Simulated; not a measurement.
# Ti3AlN (Pm-3m): a soft mode frozen in

Aim: this structure of Ti3AlN (Pm-3m) is to be tested for unstable modes, and one is followed downhill.

Calculated with an electronic-structure code; DFT PBEsol, scalar-relativistic, plane waves, PAW; PAW set soft_1.

## (1) Set-up

Symmetry: Pm-3m, No. 221, cubic system. Conventional cell: a = 4.085 Å, b = 4.085 Å, c = 4.085 Å, α = 90.00°, β = 90.00°, γ = 90.00°. Ti has 2 N at 2.04 Å nearest. Al has 12 Ti at 2.89 Å nearest. Nearest to N lie 6 Ti at 2.04 Å. Farther neighbours and most contacts between anions are not listed.

## (2) Phonons on a q mesh

The cell comes from relaxations at this level that are not shown. Stability and thermal properties need the whole zone. Linear response on a 4×4×4 q mesh gives force constants as far as a supercell of that size would.

Input file input.yaml:

```yaml
crystal:
  lattice:
    - [4.0851116483, 0.0, 0.0]
    - [0.0, 4.0851116483, 0.0]
    - [0.0, 0.0, 4.0851116483]
  atoms:
    - { symbol: Ti, position: [0.5, 0.0, 0.5] }
    - { symbol: Ti, position: [0.5, 0.5, 0.0] }
    - { symbol: Ti, position: [0.0, 0.5, 0.5] }
    - { symbol: Al, position: [0.0, 0.0, 0.0] }
    - { symbol: "N", position: [0.5, 0.5, 0.5] }
kpoints:
  mp_grid: { grid: [12, 12, 12] }
hamiltonian:
  xc: pbesol
  pseudopotentials: { kind: paw, paw: { folder: soft_1 }, xc_functional: pbe }
scf:
  occupations: { method: methfessel_paxton, width: 0.2 }
output:
  eigenvalues: true
phonons:
  method: dfpt
  qmesh: [4, 4, 4]
  temperatures: { t_max: 1000, t_step: 50 }
  qpath:
    path:
      - [[0.0, 0.0, 0.0], [0.0, 0.5, 0.0], [0.5, 0.5, 0.0], [0.0, 0.0, 0.0], [0.5, 0.5, 0.5], [0.0, 0.5, 0.0]]
      - [[0.5, 0.5, 0.5], [0.5, 0.5, 0.0]]
    npoints: 10
```

Command:

```bash
$ dft run input.yaml --threads 4 --pin off --max-ram 10240MiB --backend cpu --events-out ev --progress --plain --runs-dir out
```

Numbers of over 12 decimals in the logs are rounded to 6 here.

The log of the run:

```text
Engine: dft, aarch64-unknown-linux-gnu
Pseudopotentials: kind: paw
Pseudopotential: Ti, paw, valence charge 12, recommended cutoff 420 eV (normal), soft_1/Ti.paw
Pseudopotential: Al, paw, valence charge 3, recommended cutoff 420 eV (normal), soft_1/Al.paw
Pseudopotential: N, paw, valence charge 5, recommended cutoff 420 eV (normal), soft_1/N.paw
Functional definition: PBEsol
  exchange = pbesol_x
  correlation = pbesol_c
Crystal: 5 atoms, lattice volume = 68.173 Å³
Basis set: ecut = 420 eV, 1357 PW (Γ), exchange–correlation on 60×60×60 points (8 copies of the dense FFT grid, shifted against one another)
Bands: 27, of which v1, the nominal top of the filled ones, is band 22 counted from 1 (21 counted from 0)
Symmetry: 48 space group operations
k-points: 84 of 1728
Non-local potential: Ti, projectors of the file, l = 0: 3, l = 1: 2, l = 2: 3, l = 3: 1
Non-local potential: Al, projectors of the file, l = 0: 2, l = 1: 2, l = 2: 1
Non-local potential: N, projectors of the file, l = 0: 2, l = 1: 2, l = 2: 1
PAW form: soft (Blöchl's): semilocal exchange-correlation on the pseudo side does not see the compensation charge
PAW frozen core: Ti, regenerated for the run's functional, and the local potential with it (the file was generated under x = pbe(κ = 0.804, μ = 0.219515), c = pbe(β = 0.066725))
PAW frozen core: Al, regenerated for the run's functional, and the local potential with it (the file was generated under x = pbe(κ = 0.804, μ = 0.219515), c = pbe(β = 0.066725))
PAW frozen core: N, regenerated for the run's functional, and the local potential with it (the file was generated under x = pbe(κ = 0.804, μ = 0.219515), c = pbe(β = 0.066725))
PAW one-centre angular grid: Ti, 590 points (default); XC on 64 Gauss nodes
PAW one-centre angular grid: Al, 110 points (default); XC on 64 Gauss nodes
PAW one-centre angular grid: N, 110 points (default); XC on 64 Gauss nodes
Initial density: superposition of atomic densities (chi_scale 0.1, normalization cell, long waves kept (reshape's long-wave potential 0.01 eV rms))
Initial wavefunctions: pseudopotential atomic-orbital guess
Functional: x = pbesol(κ = 0.804, μ = 0.123457), c = pbesol(β = 0.046)
SCF iter   1: F=—  HF=-8330.241624 eV  |F-HF|=—  |Δ(HF+E_count)|=         —  Δρ=3.83e-2  dr2=1.03e0  ethr=3.10e-3  ⟨swp⟩=4.6  Hψ=8069  notcnv=0
preconditioner: auto → Kerker (q_TF=auto, 2.536 Å⁻¹)  [metal: Δε(μ)=0.007 eV  Ē_g=5.880 eV  σ=0.200 eV  W_gap=0.03  n_scr=18 (ndim 8)  ℏωp=20.1 eV  f_vac=0.000  D(μ)=3.65/eV (n_scr^D=32)]
SCF iter   2: F=—  HF=-8330.005131 eV  |F-HF|=—  |Δ(HF+E_count)|=   2.36e-1  S|Δr|=    0.00e0  Δρ=1.72e-2  dr2=1.84e-1  ethr=2.34e-3  ⟨swp⟩=2.0  Hψ=3591  notcnv=0  defer=1
SCF iter   3: F=—  HF=-8329.944875 eV  |F-HF|=—  |Δ(HF+E_count)|=   6.03e-2  S|Δr|=    0.00e0  Δρ=5.69e-3  dr2=2.62e-2  ethr=4.17e-4  ⟨swp⟩=2.1  Hψ=2663  notcnv=0  defer=1
SCF iter   4: F=—  HF=-8329.935404 eV  |F-HF|=—  |Δ(HF+E_count)|=   9.47e-3  S|Δr|=    0.00e0  Δρ=1.47e-3  dr2=1.92e-3  ethr=5.96e-5  ⟨swp⟩=2.0  Hψ=3027  notcnv=0  defer=1
SCF iter   5: F=—  HF=-8329.934649 eV  |F-HF|=—  |Δ(HF+E_count)|=   7.55e-4  S|Δr|=    0.00e0  Δρ=3.61e-4  dr2=1.00e-4  ethr=4.37e-6  ⟨swp⟩=2.0  Hψ=2941  notcnv=0  defer=1
SCF iter   6: F=—  HF=-8329.934614 eV  |F-HF|=—  |Δ(HF+E_count)|=   3.55e-5  S|Δr|=    0.00e0  Δρ=1.01e-4  dr2=4.97e-6  ethr=2.28e-7  ⟨swp⟩=2.0  Hψ=3079  notcnv=0  defer=1
SCF iter   7: F=—  HF=-8329.934617 eV  |F-HF|=—  |Δ(HF+E_count)|=   3.03e-6  S|Δr|=    0.00e0  Δρ=1.43e-5  dr2=1.60e-7  ethr=1.13e-8  ⟨swp⟩=3.0  Hψ=4722  notcnv=0  defer=1
SCF iter   8: F=—  HF=-8329.934616 eV  |F-HF|=—  |Δ(HF+E_count)|=   2.26e-7  S|Δr|=    0.00e0  Δρ=3.33e-6  dr2=1.09e-8  ethr=3.63e-10  ⟨swp⟩=2.0  Hψ=2935  notcnv=0  defer=1
SCF iter   9: F=—  HF=-8329.934616 eV  |F-HF|=—  |Δ(HF+E_count)|=   2.98e-9  S|Δr|=    0.00e0  Δρ=7.72e-7  dr2=4.66e-10  ethr=2.48e-11  ⟨swp⟩=2.0  Hψ=3085  notcnv=0  defer=1
SCF iter  10: F=—  HF=-8329.934616 eV  |F-HF|=—  |Δ(HF+E_count)|=  9.82e-11  S|Δr|=    0.00e0  Δρ=1.44e-7  dr2=2.50e-11  ethr=1.06e-12  ⟨swp⟩=2.0  Hψ=2933  notcnv=0  defer=1
SCF iter  11: F=-8329.934616 eV  HF=-8329.934616 eV  |F-HF|=0.00e0  |Δ(HF+E_count)|=  5.46e-12  S|Δr|=    0.00e0  Δρ=2.80e-8  dr2=5.89e-13  ethr=1.00e-12  ⟨swp⟩=5.2  Hψ=9010  notcnv=0
SCF 1 converged in 11 iterations: F = -8329.934616 eV  dr2 = 5.89e-13
  greatest PAW one-centre occupation: 0.998 electrons in one spin orbital (limit 2), on the Ti atom at site 1 (counted from 0), in its partial waves of l = 0
Initial density: read from a saved state, or passed on in memory by an earlier SCF of this step, an earlier step, the calling program or the single point that the run made first
iter 1 solved again at ethr=7.96e-8 eV; its pass at ethr=3.10e-3 eV (dr2=3.50e-5 eV) is discarded
SCF iter   1: F=—  HF=-8329.934618 eV  |F-HF|=—  |Δ(HF+E_count)|=         —  Δρ=3.29e-7  dr2=7.32e-11  ethr=7.96e-8  ⟨swp⟩=3.4  Hψ=14367  notcnv=0
eigensolver tolerance schedule: the retry pair's looser diagonalisation over-reported the residual by 478458.53 of it (diagonalisation noise at an unbounded share of the residual, at the tolerance the schedule requests for it); recorded, not acted on — ethr = c·dr2/N_el stays at c = 1.0e-1
preconditioner: auto → Kerker (q_TF=auto, 2.536 Å⁻¹)  [metal: Δε(μ)=0.012 eV  Ē_g=5.569 eV  σ=0.200 eV  W_gap=0.05  n_scr=18 (ndim 8)  ℏωp=20.1 eV  f_vac=0.000  D(μ)=4.21/eV (n_scr^D=32)]
SCF iter   2: F=—  HF=-8329.934616 eV  |F-HF|=—  |Δ(HF+E_count)|=   1.82e-6  S|Δr|=    0.00e0  Δρ=2.35e-7  dr2=4.12e-11  ethr=1.00e-12  ⟨swp⟩=3.2  Hψ=5107  notcnv=0
SCF iter   3: F=—  HF=-8329.934616 eV  |F-HF|=—  |Δ(HF+E_count)|=  5.46e-12  S|Δr|=    0.00e0  Δρ=1.24e-7  dr2=1.13e-11  ethr=1.00e-12  ⟨swp⟩=1.0  Hψ=2268  notcnv=0
SCF iter   4: F=-8329.934616 eV  HF=-8329.934616 eV  |F-HF|=1.82e-12  |Δ(HF+E_count)|=  3.64e-12  S|Δr|=    0.00e0  Δρ=6.72e-8  dr2=3.27e-12  ethr=1.00e-12  ⟨swp⟩=2.0  Hψ=3161  notcnv=0
SCF 2 converged in 4 iterations: F = -8329.934616 eV  dr2 = 3.27e-12
  greatest PAW one-centre occupation: 0.998 electrons in one spin orbital (limit 2), on the Ti atom at site 2 (counted from 0), in its partial waves of l = 0
phonons: the bands overlap, so this run is a metal and interpolates without the dipole-dipole term. If the crystal is really an insulator or semiconductor, its LO-TO splitting is missing
NSCF: frozen V_eff on 84 k-points
NSCF: frozen V_eff on 343 k-points
DFPT response loops at q = (0, 0, 0) (fractional): preconditioner auto → Kerker (q_TF=auto, 2.536 Å⁻¹) (partly filled bands, converged f_vac=0.000); β = 1.00, the filter's whole step (`scf.mixing.beta` (0.50) is not read by the response loops under this deck's `scf.mixing.preconditioner`; to damp them name `kerker` or `kerker_dos`, under which they read `scf.mixing.beta`, and type it under 1.00, their step now; both keys bind the ground state too); Broyden in place of MSR1
NSCF: frozen V_eff on 1176 k-points
DFPT response loops at q = (0, 0, 0.25) (fractional): mixed as the last ones told, above
NSCF: frozen V_eff on 686 k-points
DFPT response loops at q = (0, 0, -0.5) (fractional): mixed as the last ones told, above
NSCF: frozen V_eff on 2016 k-points
DFPT response loops at q = (0, 0.25, 0.25) (fractional): mixed as the last ones told, above
NSCF: frozen V_eff on 1176 k-points
DFPT response loops at q = (0, 0.25, -0.5) (fractional): mixed as the last ones told, above
NSCF: frozen V_eff on 686 k-points
DFPT response loops at q = (0, -0.5, -0.5) (fractional): mixed as the last ones told, above
NSCF: frozen V_eff on 3456 k-points
DFPT response loops at q = (0.25, 0.25, 0.25) (fractional): mixed as the last ones told, above
NSCF: frozen V_eff on 2016 k-points
DFPT response loops at q = (0.25, 0.25, -0.5) (fractional): mixed as the last ones told, above
NSCF: frozen V_eff on 1176 k-points
DFPT response loops at q = (0.25, -0.5, -0.5) (fractional): mixed as the last ones told, above
NSCF: frozen V_eff on 686 k-points
DFPT response loops at q = (-0.5, -0.5, -0.5) (fractional): mixed as the last ones told, above
SCF converged after 11 iterations
Stability not checked: this state was not tested for a lower state beside it, because cold or Methfessel-Paxton smearing, or corrected tetrahedra, fill the levels in a way that the test cannot read (fill_not_monotonic; see scf.lower_state_search)
Free energy (F): -8329.934616 eV
Harris-Foulkes:  -8329.934616 eV  (|F-HF|=0.00e0)
Internal energy: -8329.944613 eV  (E = F + TS)
E sigma→0 (E₀):  -8329.937115 eV
Entropy (-TS):   0.009996 eV (1.999 meV/atom)
Fermi energy:    13.386559 eV
--- Per-component energies (eV) ---
  E_band       = -440.585820
  E_kinetic    = 998.489729
  E_local      = -3299.867728  (includes V_loc(G=0)·N_el)
  E_nonlocal   = 232.410832
  E_hartree    = 1357.575933
  E_xc         = -444.632289
  E_vxc        = -542.808307  (∫ρ·V_xc dr)
  E_paw        = -3632.034367  (= ΣΔE_a)
  E_vpaw       = -543.962852  (= ΣTr[D̂ρ^β])
  E_aug_tail   = 0.000607  (compensation charges beyond the density's cutoff)
  E_ewald      = -3542.352720
  E_core_change = 0.465391  (= ΣΔE_core)
  E_smearing   = 0.009996  (= −TS)
  E_closure    = -0.000000  (closes the sum)
  Σ components = -8329.934616   (vs F -8329.934616, Δ=0.00e0)
--- Band table (eV; the first three rows and the last of 84) ---
  k-point 0: bands = [... 18 lower, 11.2289, 11.4945, 11.4945, 11.4945, 14.6553, 14.6553, 14.6553, 15.0386, ... 1 higher]
  k-point 1: bands = [... 18 lower, 11.2925, 11.5202, 11.5202, 11.5210, 14.4777, 14.4777, 14.6108, 14.6318, ... 1 higher]
  k-point 2: bands = [... 18 lower, 11.4773, 11.5688, 11.5688, 11.5972, 14.1793, 14.3333, 14.3333, 14.4858, ... 1 higher]
  k-point 83: bands = [... 18 lower, 11.6737, 11.6737, 12.9674, 12.9674, 12.9674, 13.6431, 13.6431, 13.6431, ... 1 higher]
--- Phonons (Γ-DFPT): 4 representative perturbations + reference (Σ response iterations 12) ---
  ASR residual: 1.013e-5 → 0.000e0 eV/Å²; symmetrization residual: 1.303e-6 eV/Å²
  ASR residual per site (eV/Å²): 1.01e-5 1.01e-5 1.01e-5 3.28e-7 7.37e-6
  Γ frequencies (cm⁻¹): 0.00 0.00 0.00 158.32 158.32 158.32 266.27 266.27 266.27 276.49 276.49 276.49 656.94 656.94 656.94
--- Phonons (arbitrary-q DFPT): 10 irreducible q on the 4×4×4 mesh ---
  q = [0.0000, 0.0000, 0.0000] (star 1, of the zone-centre solve; hermiticity 1.04e-7, symmetrization 8.19e-13): -0.00 0.00 0.00 158.32 158.32 158.32 266.27 266.27 266.27 276.49 276.49 276.49 656.94 656.94 656.94
  q = [0.0000, 0.0000, 0.2500] (star 6, 9 solved perturbations in 4536 linear systems a pass and spin channel, the states on 588 of 1728 k-point pairs; hermiticity 2.59e-7, symmetrization 6.65e-13): 73.42 73.42 108.69 189.22 189.22 225.42 230.01 238.80 238.80 273.75 273.75 293.31 628.15 659.10 659.10
  q = [0.0000, 0.0000, -0.5000] (star 3, 9 solved perturbations in 2646 linear systems a pass and spin channel, the states on 343 of 1728 k-point pairs; hermiticity 1.63e-7, symmetrization 3.89e-13): 144.61 146.80 146.80 161.67 161.67 182.42 202.18 202.18 273.74 273.74 277.58 354.23 586.94 658.84 658.84
  q = [0.0000, 0.2500, 0.2500] (star 12, 9 solved perturbations in 7686 linear systems a pass and spin channel, the states on 1008 of 1728 k-point pairs; hermiticity 1.33e-7, symmetrization 6.95e-14): 52.18 95.05 160.23 192.60 193.70 213.79 223.27 225.17 271.11 274.70 281.49 295.46 627.29 627.94 652.41
  q = [0.0000, 0.2500, -0.5000] (star 12, 15 solved perturbations on 588 of 1728 k-point pairs; hermiticity 1.66e-7, symmetrization 1.64e-14): 43.85 144.68 160.01 162.96 171.57 195.60 220.05 249.66 271.57 280.83 281.09 356.73 584.04 629.67 646.89
  q = [0.0000, -0.5000, -0.5000] (star 3, 9 solved perturbations in 2646 linear systems a pass and spin channel, the states on 343 of 1728 k-point pairs; hermiticity 1.55e-7, symmetrization 4.36e-14): -108.18 153.58 153.58 156.35 179.02 179.02 260.23 266.82 277.66 277.66 307.82 379.60 588.04 588.04 634.38
  q = [0.2500, 0.2500, 0.2500] (star 8, 4 solved perturbations in 4536 linear systems a pass and spin channel, the states on 1728 of 1728 k-point pairs; hermiticity 8.26e-8, symmetrization 2.84e-13): 90.66 90.66 177.68 195.50 200.47 200.47 233.56 233.56 274.22 289.46 289.46 307.62 623.78 623.78 625.31
  q = [0.2500, 0.2500, -0.5000] (star 12, 9 solved perturbations in 7686 linear systems a pass and spin channel, the states on 1008 of 1728 k-point pairs; hermiticity 1.32e-7, symmetrization 5.28e-13): 75.67 118.97 143.76 185.70 192.90 224.62 241.45 259.48 274.99 290.45 300.49 367.35 585.39 622.58 625.29
  q = [0.2500, -0.5000, -0.5000] (star 6, 9 solved perturbations in 4536 linear systems a pass and spin channel, the states on 588 of 1728 k-point pairs; hermiticity 1.22e-7, symmetrization 1.68e-13): -16.96 122.96 122.96 196.83 196.83 222.33 252.34 298.85 298.85 303.50 306.14 398.62 590.35 590.35 620.92
  q = [-0.5000, -0.5000, -0.5000] (star 1, 4 solved perturbations in 931 linear systems a pass and spin channel, the states on 343 of 1728 k-point pairs; hermiticity 1.25e-8, symmetrization 7.45e-13): 89.92 89.92 89.92 206.38 206.38 206.38 311.22 311.22 318.90 318.90 318.90 433.74 601.40 601.40 601.40
  sum rule: each row above includes the acoustic sum rule's correction from the zone centre's row sums; it moved no ω² by more than (0.38 cm⁻¹)²
  mesh force constants: q→R imaginary residual 4.47e-19; ASR residual 1.013e-5 → 0.000e0 eV/Å²; symmetrization residual 3.197e-14 eV/Å²
  interpolated dispersion: 62 rows × 15 modes
  density of states and harmonic sums: on the 16×16×16 q-mesh, interpolated from the force constants of a 4×4×4 supercell (no non-analytic term)
  largest difference from the sums on the solved wave vectors: F 3.36e-4 eV, S 3.98e-7 and C_V 1.14e-6 eV/K
  zero-point energy: 0.274905 eV/cell   skipped modes (ω ≤ 0): 35, of them read as no rigid motion or as one in doubt: 32 (1.853e-1 modes/cell left out, lowest -108.18 cm⁻¹)   left out of the sums: 1.24e-2 of the cell's modes: C_V's classical limit lies that fraction below 3 k_B per atom; for a crystal, a wire or a layer, F and S can be off by more, and a phonons.interpolated_qmesh denser along its periods is the remedy for the sampling
```

Elapsed: 47 min, on 4 threads of Arm Neoverse V1, shared host; peak memory 6.5 GiB; 3 h of CPU time.

This step gave:

- volume per atom: 13.63 Å³
- gap on the k-mesh: 0 eV
- sum-rule residual before enforcement: 1.01e-5 eV/Å²
- lowest frequency on the path: -108.2 cm⁻¹
- point group: m-3m
- highest frequency on the path or at a solved wavevector: 659.3 cm⁻¹
- highest optical mode at the zone centre (no LO-TO term): 656.9 cm⁻¹
- lowest optical zone-centre mode: 158.3 cm⁻¹
- lowest mode on the q mesh (acoustic modes at Γ apart): -108.2 cm⁻¹

Frequencies (cm⁻¹) solved at each irreducible wavevector; negative means imaginary. Frequencies by wavevector, by row:

```
q in reciprocal lattice units  star  mode 1  mode 2  mode 3  mode 4  mode 13  mode 14  mode 15
                        0 0 0     1       0       0       0   158.3    656.9    656.9    656.9
                     0 0 0.25     6    73.4    73.4   108.7   189.2    628.1    659.1    659.1
                     0 0 -0.5     3   144.6   146.8   146.8   161.7    586.9    658.8    658.8
                  0 0.25 0.25    12    52.2      95   160.2   192.6    627.3    627.9    652.4
                  0 0.25 -0.5    12    43.9   144.7     160     163      584    629.7    646.9
                  0 -0.5 -0.5     3  -108.2   153.6   153.6   156.3      588      588    634.4
               0.25 0.25 0.25     8    90.7    90.7   177.7   195.5    623.8    623.8    625.3
               0.25 0.25 -0.5    12    75.7     119   143.8   185.7    585.4    622.6    625.3
               0.25 -0.5 -0.5     6     -17     123     123   196.8    590.4    590.4    620.9
               -0.5 -0.5 -0.5     1    89.9    89.9    89.9   206.4    601.4    601.4    601.4
```

Interpolated from a 4×4×4 q mesh. The phonon branches at the labelled points (cm⁻¹):

```
    point  branch 1  branch 2  branch 3  branch 4  branch 12  branch 13  branch 14  branch 15
        Γ         0         0         0       158        276        657        657        657
  halfway        73        73       109       189        293        628        659        659
        X       145       147       147       162        354        587        659        659
  halfway        44       145       160       163        357        584        630        647
        M      -108       154       154       156        380        588        588        634
  halfway        52        95       160       193        296        627        628        652
        Γ         0         0         0       158        276        657        657        657
  halfway        91        91       178       196        308        624        624        625
        R        90        90        90       206        434        601        601        601
  halfway        76       119       144       186        367        585        623        625
        X       145       147       147       162        354        587        659        659
jump to R        90        90        90       206        434        601        601        601
  halfway       -17       123       123       197        399        590        590        621
        M      -108       154       154       156        380        588        588        634
```

Symmetry leaves 10 wavevectors to solve. The lowest mode among them, the acoustic zeros apart, lies at q = (0, -0.5, -0.5) and is imaginary, 108.2i cm⁻¹, so the energy falls along it.

## (3) The mode frozen in, largest atomic shift 0 Å

The mode followed lies at q = (0, -0.5, -0.5) with frequency 108.2i cm⁻¹, the softest among the wavevectors solved. At small amplitude the distorted cell has space group no. 127 by a symmetry search on the positions. The undistorted cell that holds it gives the zero of energy on the same k mesh.

System of this step: Ti3AlN. The structure is cubic, space group Pm-3m (No. 221). The conventional cell has a = 4.085 Å, b = 4.085 Å, c = 4.085 Å, α = 90.00°, β = 90.00°, γ = 90.00°. Nearest to Ti lie 2 N at 2.04 Å. Nearest to Al lie 12 Ti at 2.89 Å. Nearest to N lie 6 Ti at 2.04 Å. Farther neighbours and most contacts between anions are not listed.

Input file input.yaml:

```yaml
crystal:
  lattice:
    - [-4.0851116483, 0.0, 0.0]
    - [0.0, -4.0851116483, -4.0851116483]
    - [0.0, -4.0851116483, 4.0851116483]
  atoms:
    - { symbol: Ti, position: [0.5, 0.25, 0.75] }
    - { symbol: Ti, position: [0.5, 0.75, 0.25] }
    - { symbol: Ti, position: [0.5, 0.75, 0.75] }
    - { symbol: Ti, position: [0.5, 0.25, 0.25] }
    - { symbol: Ti, position: [0.0, 0.0, 0.5] }
    - { symbol: Ti, position: [0.0, 0.5, 0.0] }
    - { symbol: Al, position: [1.0, 1.0, 0.0] }
    - { symbol: Al, position: [1.0, 0.5, 0.5] }
    - { symbol: "N", position: [0.5, 0.0, 0.5] }
    - { symbol: "N", position: [0.5, 0.5, 0.0] }
kpoints:
  mp_grid: { grid: [10, 6, 6] }
hamiltonian:
  xc: pbesol
  pseudopotentials: { kind: paw, paw: { folder: soft_1 }, xc_functional: pbe }
scf:
  occupations: { method: methfessel_paxton, width: 0.2 }
output:
  forces: true
  stress: true
  eigenvalues: true
```

The log of the run:

```text
[...]
Crystal: 10 atoms, lattice volume = 136.346 Å³
Basis set: ecut = 420 eV, 2713 PW (Γ), exchange–correlation on 60×80×80 points (8 copies of the dense FFT grid, shifted against one another)
Bands: 54, of which v1, the nominal top of the filled ones, is band 44 counted from 1 (43 counted from 0)
Symmetry: 32 space group operations
[...]
k-points: 60 of 360
[...]
k-point 0: bands = [... 40 lower, 11.4944, 11.4946, 13.2889, 13.2889, 13.5554, 13.5554, 14.1201, 14.6344, ... 6 higher]
  k-point 1: bands = [... 40 lower, 11.5607, 11.5801, 13.0927, 13.3034, 13.3272, 13.6036, 14.2893, 14.2976, ... 6 higher]
  k-point 2: bands = [... 40 lower, 11.8279, 11.8319, 12.6650, 12.7999, 13.4414, 13.7519, 13.9159, 14.0611, ... 6 higher]
  k-point 59: bands = [... 40 lower, 13.2892, 13.2892, 13.2895, 13.2895, 13.5547, 13.5547, 13.5550, 13.5550, ... 6 higher]
[key lines of the parts left out:]
SCF converged after 8 iterations
Free energy (F): -16659.868278 eV
Fermi energy:    13.385544 eV
P = ⅓ Tr σ = 0.0091 GPa (0.091 kbar)
```

It took 7.9 s on 4 threads; peak memory 0.7 GiB.

This step gave:

* pressure: 0.009065 GPa
* energy from the undistorted cell: 0 meV/atom

The run ends at a pressure of 0.01 GPa.

[end of part 1 of 3]

[Logs are printed without paths, hosts, clocks, repeated set-up lines and the standing remarks that a program may print on its own settings, such as how far it seeks lower states.]

[Hosts, paths, dates, database ids (printed as entryN), source tags and the programs' standing remarks are cut or masked in the printed files.]
